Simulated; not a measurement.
**Moving the knobs of a GW run on WSe2 (P6_3/mmc)**

Aim: change settings of a G0W0 run on WSe2 (P6_3/mmc) and see what moves.

Main program and level: unnamed code; G0W0 on PBE, plane waves, PAW; PAW set soft_1.

The database entry behind the starting cell differs from later determinations by our own check (a about 0.2 % long), so it need not match the best structure at ambient conditions.

## (1) Set-up

The structure is hexagonal, space group P6_3/mmc (No. 194). The conventional cell has a = 3.290 Å, b = 3.290 Å, c = 12.970 Å, α = 90.00°, β = 90.00°, γ = 120.00°. Nearest to W lie 6 Se at 2.53 Å. Se has 3 W at 2.53 Å nearest. Farther neighbours and most contacts between anions are not listed.

The cell and positions come from the Crystallography Open Database and are kept as given unless a step says otherwise. Spin-orbit coupling is left out unless a step names it.

## (2) The base run: 6×6×2 mesh, 276 empty bands, screening to 100 eV, PAW set soft_1 files

G0W0 replaces the xc potential by the self-energy, built once from these orbitals. Only a window of levels is corrected, while the sums run over the empty bands that the input names. This step takes PAW set soft_1 files.

input.yaml

```yaml
crystal:
  lattice:
    - [3.29, 0.0, 0.0]
    - [-1.645, 2.8492235785, 0.0]
    - [0.0, 0.0, 12.97]
  atoms:
    - { symbol: W, position: [0.3333333333, 0.6666666667, 0.25] }
    - { symbol: W, position: [0.6666666667, 0.3333333333, 0.75] }
    - { symbol: Se, position: [0.3333333333, 0.6666666667, 0.621] }
    - { symbol: Se, position: [0.6666666667, 0.3333333333, 0.121] }
    - { symbol: Se, position: [0.3333333333, 0.6666666667, 0.879] }
    - { symbol: Se, position: [0.6666666667, 0.3333333333, 0.379] }
kpoints:
  mp_grid: { grid: [6, 6, 2] }
hamiltonian:
  xc: pbe
  pseudopotentials: { kind: paw, paw: { folder: soft_1 } }
scf:
  occupations: { method: fixed }
gw:
  n_empty_bands: 276
  ecut_chi: 100
  qp_bands: [v2, c2]
  qp_kpoints: band_edges
  screening: { model: contour_deformation }
```

Run with:

```sh
dft run input.yaml --threads 2 --pin off --max-ram 73728MiB --backend cuda --events-out ev --progress --plain --runs-dir out --devices 1 --max-vram 13GiB
```

Numbers of over 12 decimals in the logs are rounded to 6 here.

Output:

```text
GPUs: using 1 of 1 available (devices: 1).
Engine: dft, x86_64-unknown-linux-gnu
Pseudopotentials: kind: paw
Pseudopotential: W, paw, valence charge 14, recommended cutoff 420 eV (normal), soft_1/W.paw
Pseudopotential: Se, paw, valence charge 16, recommended cutoff 420 eV (normal), soft_1/Se.paw
Functional definition: PBE
  parameter kappa = 0.804
  parameter beta = 0.066725
  exchange = pbe_x(kappa = kappa, mu = beta*pi^2/3)
  correlation = pbe_c(beta = beta)
device memory: the entry about to start is reckoned to put 1.8 GiB on a device that reports 68.5 GiB free (of which the cap on the GPU budget leaves the run 13.0 GiB)
GPU FFT provider: cuFFT
GPU libraries: cuBLAS 13.8.2, cuFFT 12.4.0, cuSOLVER 12.3.4
Crystal: 6 atoms, lattice volume = 121.580 Å³
Basis set: ecut = 420 eV, 2419 PW (Γ)
Bands: 56, of which v1, the nominal top of the filled ones, is band 46 counted from 1 (45 counted from 0)
Symmetry: 24 space group operations
Space group: P63/mmc (ITA 194), of the structure as read, at distance tolerance 5.0e-5 Å
k-points: 14 of 72
Non-local potential: W, projectors of the file, l = 0: 3, l = 1: 2, l = 2: 2, l = 3: 1
Non-local potential: Se, projectors of the file, l = 0: 2, l = 1: 2, l = 2: 3, l = 3: 1
PAW form: soft (Blöchl's): semilocal exchange-correlation on the pseudo side does not see the compensation charge
PAW one-centre angular grid: W, 590 points (default); XC on 64 Gauss nodes
PAW one-centre angular grid: Se, 590 points (default); XC on 64 Gauss nodes
Initial density: superposition of atomic densities (chi_scale 0.1, normalization cell, long waves kept (reshape's long-wave potential 0.04 eV rms))
Initial wavefunctions: pseudopotential atomic-orbital guess
GPU buffer pool allocated for 51840 grid points (all kernels)
GPU transforms: local potential and band sums: pruned to the plane-wave sphere, on 24×24×90
Functional: x = pbe(κ = 0.804, μ = 0.219515), c = pbe(β = 0.066725)
SCF iter   1: F=—  HF=-42652.436899 eV  |F-HF|=—  |Δ(HF+E_count)|=         —  Δρ=3.59e-2  dr2=5.38e0  ethr=3.10e-3  ⟨swp⟩=4.9  Hψ=2428  notcnv=0  defer=76
preconditioner: auto → Resta (q_TF=auto, 2.604 Å⁻¹)  ε∞=6.1  [insulator: Δε(μ)=0.871 eV  Ē_g=8.975 eV  n_scr=40 (ndim 8)  ℏωp=20.2 eV  f_vac=0.022  ε∞_Penn≈6.1]
SCF iter   2: F=—  HF=-42651.661559 eV  |F-HF|=—  |Δ(HF+E_count)|=   7.75e-1  Δρ=2.24e-2  dr2=8.18e-1  ethr=3.10e-3  ⟨swp⟩=2.0  Hψ=1057  notcnv=0  defer=55
SCF iter   3: F=—  HF=-42651.480586 eV  |F-HF|=—  |Δ(HF+E_count)|=   1.81e-1  Δρ=8.63e-3  dr2=2.56e-1  ethr=8.89e-4  ⟨swp⟩=2.1  Hψ=995  notcnv=0  defer=93
SCF iter   4: F=—  HF=-42651.437594 eV  |F-HF|=—  |Δ(HF+E_count)|=   4.30e-2  Δρ=2.38e-3  dr2=9.22e-3  ethr=2.78e-4  ⟨swp⟩=2.0  Hψ=977  notcnv=0  defer=104
[...]
E_vxc        = -827.406295  (∫ρ·V_xc dr)
  E_paw        = -25675.025940  (= ΣΔE_a)
  E_vpaw       = -1075.345113  (= ΣTr[D̂ρ^β])
  E_aug_tail   = -0.001203  (compensation charges beyond the density's cutoff)
  E_ewald      = -9994.845457
  E_smearing   = -0.000000  (= −TS)
  E_closure    = 0.000000  (closes the sum)
  Σ components = -42651.440017   (vs F -42651.440017, Δ=0.00e0)
--- Band table (eV; the first three rows and the last of 14) ---
  k-point 0: bands = [... 42 lower, 11.0759, 11.4717, 11.5078, 12.5761, 15.2155, 15.2155, 15.2660, 15.2660, ... 6 higher]
  k-point 1: bands = [... 42 lower, 11.0483, 11.0483, 12.3595, 12.3595, 15.2210, 15.2210, 15.2210, 15.2210, ... 6 higher]
  k-point 2: bands = [... 42 lower, 10.7299, 11.4907, 11.5224, 11.9074, 14.2299, 14.7628, 14.8354, 14.9062, ... 6 higher]
  k-point 13: bands = [... 42 lower, 9.8412, 9.8412, 12.2385, 12.2385, 13.9043, 13.9043, 15.0087, 15.0087, ... 6 higher]
--- G₀W₀: contour deformation, 7 samples at zero and on the imaginary axis and 1 off it, 72 q-points, 276 empty bands' worth ---
  eigenvalues of the whole cell's RPA ε∞ on this k-mesh (on a slab, of 1 + 4πα/V) = 7.1299, 15.4031, 15.4031; static W/v taken at q = 0 is 0.068302
  bands read: the sum over 322 bands ends inside a degenerate multiplet in 1 slot, whose members it reads at an even weight; the widest, k=1: bands 321 to 324 (counted from 1) at 2/4 each
  gw.qp_kpoints: band_edges: 10 of 14 stored k-points solved, in 1 pass; an edge of the gap read off the rows below is read off those points alone
    valence top: of the k-points left out ik 7 came nearest to being solved in a further pass, in band 45 (counted from 1, as in the quasiparticle table): it holds the edge there only if its correction is more favourable than any solved in that band by at least 1.286 eV; those differ by 0.283 eV
    conduction bottom: of the k-points left out ik 4 came nearest to being solved in a further pass, in band 47 (counted from 1, as in the quasiparticle table): it holds the edge there only if its correction is more favourable than any solved in that band by at least 0.577 eV; those differ by 0.129 eV
    ik  band        ε_KS         Σx   Σc(E_QP)       V_xc       Z   E_QP_lin       E_QP  E_QP is
     0    45     11.5078   -18.1619     1.8126   -15.9522  0.7688    11.1081    11.1107  root
     0    46     12.5761   -19.3869     0.5575   -18.7638  0.7546    12.5104    12.5105  root
     0    47     15.2155   -13.8816    -4.0045   -18.2172  0.7565    15.5488    15.5465  root
     0    48     15.2155   -13.8816    -4.0045   -18.2172  0.7565    15.5488    15.5465  root
     1    45     12.3595   -19.0873     0.7939   -18.1698  0.7564    12.2357    12.2359  root
     1    46     12.3595   -19.0873     0.7939   -18.1698  0.7564    12.2357    12.2359  root
     1    47     15.2210   -13.8407    -3.9906   -18.1528  0.7555    15.5446    15.5425  root
     1    48     15.2210   -13.8407    -3.9906   -18.1528  0.7555    15.5446    15.5425  root
[...]
13    45     12.2385   -18.3710     0.5365   -17.7201  0.7538    12.1240    12.1242  root
    13    46     12.2385   -18.3710     0.5365   -17.7201  0.7538    12.1240    12.1242  root
    13    47     13.9043   -15.5629    -3.7902   -19.6798  0.7480    14.2325    14.2309  root
    13    48     13.9043   -15.5629    -3.7902   -19.6798  0.7480    14.2325    14.2309  root
[key lines of the parts left out:]
SCF converged after 9 iterations
Free energy (F): -42651.440017 eV
Fermi energy:    12.576123 eV
```

Run time: 39 s. Hardware: 1 × NVIDIA H100 80GB HBM3 (shared by 6 runs) with 2 threads of AMD EPYC 7R13 (Zen 3), shared host; peak memory 1.5 GiB.

Reading the cycles: dr2 is the Hartree energy of the density residual (eV), the measure of convergence; HF is the Harris–Foulkes estimate of the energy, which meets the free energy F at convergence.

This step gave:

```
bands summed                                 : 322
RPA ε∞ on this mesh (eigenvalues)            : 7.130, 15.40, 15.40
plane waves in the screening matrix          : 291
q-points in the mesh                         : 72
G0W0 gap on the mesh                         : 1.244 eV
k of the valence top                         : 0, 0, 0
k of the conduction bottom                   : 0.1667, 0.1667, 0
starting gap on the mesh                     : 0.9759 eV
Z at the valence top                         : 0.7546
Z at the conduction bottom                   : 0.7657
least direct G0W0 gap on the computed points : 1.944 eV
```

The gap on the mesh goes from 0.98 eV to 1.24 eV, a correction of +0.27 eV. Between the two edge states, bare exchange in place of the xc potential would open the gap by 4.34 eV, and correlation takes back 4.08 eV.

## (3) Variant: larger pair-density box

Edit input.yaml of step 2 so:

```diff
@@ -25 +25,2 @@
   screening: { model: contour_deformation }
+  ecutfock_ratio: 2
```

Output:

```text
GPUs: using 1 of 1 available (devices: 1).
[...]
GPU FFT provider: cuFFT
GPU libraries: cuBLAS 13.8.2, cuFFT 12.4.0, cuSOLVER 12.3.4
Crystal: 6 atoms, lattice volume = 121.580 Å³
Basis set: ecut = 420 eV, 2419 PW (Γ)
Bands: 56, of which v1, the nominal top of the filled ones, is band 46 counted from 1 (45 counted from 0)
[... 1 set-up line as in the run before ...]
[...]
k-points: 14 of 72
[...]
GPU buffer pool allocated for 51840 grid points (all kernels)
[...]
SCF iter   1: F=—  HF=-42652.436899 eV  |F-HF|=—  |Δ(HF+E_count)|=         —  Δρ=3.59e-2  dr2=5.38e0  ethr=3.10e-3  ⟨swp⟩=4.9  Hψ=2428  notcnv=0  defer=76
[...]
SCF iter   9: F=-42651.440017 eV  HF=-42651.440017 eV  |F-HF|=3.36e-8  |Δ(HF+E_count)|=   3.28e-6  Δρ=9.12e-6  dr2=6.79e-8  ethr=1.09e-10  ⟨swp⟩=9.3  Hψ=2922  notcnv=0
SCF 1 converged in 9 iterations: F = -42651.440017 eV  dr2 = 6.79e-8
[...]
NSCF: frozen V_eff on 14 k-points
[...]
G₀W₀ screening: q 1/14
[... further progress lines ...]
SCF converged after 9 iterations
Free energy (F): -42651.440017 eV
[...]
Internal energy: -42651.440017 eV  (E = F + TS)
E sigma→0 (E₀):  -42651.440017 eV
Fermi energy:    12.576123 eV
[...]
--- Band table (eV; the first three rows and the last of 14) ---
  k-point 0: bands = [... 42 lower, 11.0759, 11.4717, 11.5078, 12.5761, 15.2155, 15.2155, 15.2660, 15.2660, ... 6 higher]
  k-point 1: bands = [... 42 lower, 11.0483, 11.0483, 12.3595, 12.3595, 15.2210, 15.2210, 15.2210, 15.2210, ... 6 higher]
  k-point 2: bands = [... 42 lower, 10.7299, 11.4907, 11.5224, 11.9074, 14.2299, 14.7628, 14.8354, 14.9062, ... 6 higher]
  k-point 13: bands = [... 42 lower, 9.8412, 9.8412, 12.2385, 12.2385, 13.9043, 13.9043, 15.0087, 15.0087, ... 6 higher]
[...]
0    45     11.5078   -18.1619     1.8126   -15.9522  0.7688    11.1081    11.1107  root
     0    46     12.5761   -19.3869     0.5575   -18.7638  0.7546    12.5104    12.5105  root
     0    47     15.2155   -13.8816    -4.0045   -18.2172  0.7565    15.5488    15.5465  root
     0    48     15.2155   -13.8816    -4.0045   -18.2172  0.7565    15.5488    15.5465  root
     1    45     12.3595   -19.0873     0.7939   -18.1698  0.7564    12.2357    12.2359  root
     1    46     12.3595   -19.0873     0.7939   -18.1698  0.7564    12.2357    12.2359  root
     1    47     15.2210   -13.8407    -3.9906   -18.1528  0.7555    15.5446    15.5425  root
     1    48     15.2210   -13.8407    -3.9906   -18.1528  0.7555    15.5446    15.5425  root
[...]
13    45     12.2385   -18.3710     0.5365   -17.7201  0.7538    12.1240    12.1242  root
    13    46     12.2385   -18.3710     0.5365   -17.7201  0.7538    12.1240    12.1242  root
    13    47     13.9043   -15.5629    -3.7902   -19.6798  0.7480    14.2325    14.2309  root
    13    48     13.9043   -15.5629    -3.7902   -19.6798  0.7480    14.2325    14.2309  root
```

Run time: 34 s. Hardware: 1 × NVIDIA H100 80GB HBM3 (shared by 6 runs) with 2 threads; peak memory 1.5 GiB; 48 s of CPU time.

The G0W0 gap on the mesh is 1.244 eV.

Against the base:

```
       setting  base  variant
ecutfock ratio     -        2
```

```
                                    quantity  variant   base
                    starting gap on the mesh    0.976  0.976
                        G0W0 gap on the mesh    1.244  1.244
least direct G0W0 gap on the computed points    1.944  1.944
                        Z at the valence top    0.755  0.755
                  Z at the conduction bottom    0.766  0.766
```

## (4) Variant: coarser q mesh

Edit input.yaml of step 3 so:

```diff
@@ -25,2 +25,2 @@
   screening: { model: contour_deformation }
-  ecutfock_ratio: 2
+  q_mesh: [3, 3, 1]
```

Output:

```text
GPUs: using 1 of 1 available (devices: 1).
[...]
GPU FFT provider: cuFFT
GPU libraries: cuBLAS 13.8.2, cuFFT 12.4.0, cuSOLVER 12.3.4
Crystal: 6 atoms, lattice volume = 121.580 Å³
Basis set: ecut = 420 eV, 2419 PW (Γ)
Bands: 56, of which v1, the nominal top of the filled ones, is band 46 counted from 1 (45 counted from 0)
[... 1 set-up line as in the run before ...]
[...]
k-points: 14 of 72
[...]
GPU buffer pool allocated for 51840 grid points (all kernels)
[...]
SCF iter   1: F=—  HF=-42652.436899 eV  |F-HF|=—  |Δ(HF+E_count)|=         —  Δρ=3.59e-2  dr2=5.38e0  ethr=3.10e-3  ⟨swp⟩=4.9  Hψ=2428  notcnv=0  defer=76
[...]
SCF iter   9: F=-42651.440017 eV  HF=-42651.440017 eV  |F-HF|=3.36e-8  |Δ(HF+E_count)|=   3.28e-6  Δρ=9.12e-6  dr2=6.79e-8  ethr=1.09e-10  ⟨swp⟩=9.3  Hψ=2922  notcnv=0
SCF 1 converged in 9 iterations: F = -42651.440017 eV  dr2 = 6.79e-8
[...]
G₀W₀ screening: q 1/3
[... further progress lines ...]
SCF converged after 9 iterations
Free energy (F): -42651.440017 eV
[...]
Internal energy: -42651.440017 eV  (E = F + TS)
E sigma→0 (E₀):  -42651.440017 eV
Fermi energy:    12.576123 eV
[...]
--- Band table (eV; the first three rows and the last of 14) ---
  k-point 0: bands = [... 42 lower, 11.0759, 11.4717, 11.5078, 12.5761, 15.2155, 15.2155, 15.2660, 15.2660, ... 6 higher]
  k-point 1: bands = [... 42 lower, 11.0483, 11.0483, 12.3595, 12.3595, 15.2210, 15.2210, 15.2210, 15.2210, ... 6 higher]
  k-point 2: bands = [... 42 lower, 10.7299, 11.4907, 11.5224, 11.9074, 14.2299, 14.7628, 14.8354, 14.9062, ... 6 higher]
  k-point 13: bands = [... 42 lower, 9.8412, 9.8412, 12.2385, 12.2385, 13.9043, 13.9043, 15.0087, 15.0087, ... 6 higher]
[...]
0    45     11.5078   -18.4269     2.0836   -15.9522  0.7639    11.1138    11.1167  root
     0    46     12.5761   -19.5310     0.7069   -18.7638  0.7489    12.5157    12.5158  root
     0    47     15.2155   -13.6761    -4.1974   -18.2172  0.7519    15.5617    15.5591  root
     0    48     15.2155   -13.6761    -4.1974   -18.2172  0.7519    15.5617    15.5591  root
     1    45     12.3595   -19.2669     0.9721   -18.1698  0.7505    12.2344    12.2346  root
     1    46     12.3595   -19.2669     0.9721   -18.1698  0.7505    12.2344    12.2346  root
     1    47     15.2210   -13.6263    -4.1893   -18.1528  0.7513    15.5608    15.5582  root
     1    48     15.2210   -13.6263    -4.1893   -18.1528  0.7513    15.5608    15.5582  root
[...]
13    45     12.2385   -18.9872     1.0925   -17.7201  0.7458    12.0635    12.0640  root
    13    46     12.2385   -18.9872     1.0925   -17.7201  0.7458    12.0635    12.0640  root
    13    47     13.9043   -14.9156    -4.4056   -19.6798  0.7369    14.2657    14.2629  root
    13    48     13.9043   -14.9156    -4.4056   -19.6798  0.7369    14.2657    14.2629  root
```

Run time: 8.8 s. Hardware: 1 × NVIDIA H100 80GB HBM3 (shared by 6 runs) with 2 threads; peak memory 1.4 GiB; 10 s of CPU time.

Against the base:

```
setting  base    variant
 q mesh     -  [3, 3, 1]
```

```
                                    quantity  variant   base
                    starting gap on the mesh    0.976  0.976
                        G0W0 gap on the mesh    1.244  1.244
least direct G0W0 gap on the computed points    2.046  1.944
                        Z at the valence top    0.749  0.755
                  Z at the conduction bottom    0.759  0.766
```

## (5) What came out

| Quantity | Value |
| --- | --- |
| base | 1.24 eV, 39 s |
| larger pair-density box | 1.24 eV, 34 s |
| coarser q mesh | 1.24 eV, 8.8 s |

**Reading.** Larger pair-density box: the gap moves by +0.00 eV. Coarser q mesh: the gap moves by +0.001 eV and the time by a factor of 0.22; such settings are too crude to quote. All runs here use a coarse mesh and modest cutoffs; they test settings and are not final values. The 6×6×2 mesh is coarse for this cell (its supercell is 20 Å along the shortest edge). The RPA ε∞ on it, from the PBE start, is 7.13 and 15.40; such meshes misread the long-range screening, most where the gap is narrow. The many-body steps are scalar-relativistic: spin-orbit coupling is not in them.

[Paths, hosts, dates, memory and timing lines, banners, echoed tables and standing remarks are left out of the program output.]

[Logs are printed without paths, hosts, clocks, repeated set-up lines and the standing remarks that a program may print on its own settings, such as how far it seeks lower states.]

[Runs of the session that timed out or met a known fault of the program may be left out.]

[Cells called generated may have been cut or substituted from an entry of the Crystallography Open Database or the Materials Project.]

[Hosts, paths, dates, database ids (printed as entryN), source tags and the programs' standing remarks are cut or masked in the printed files.]
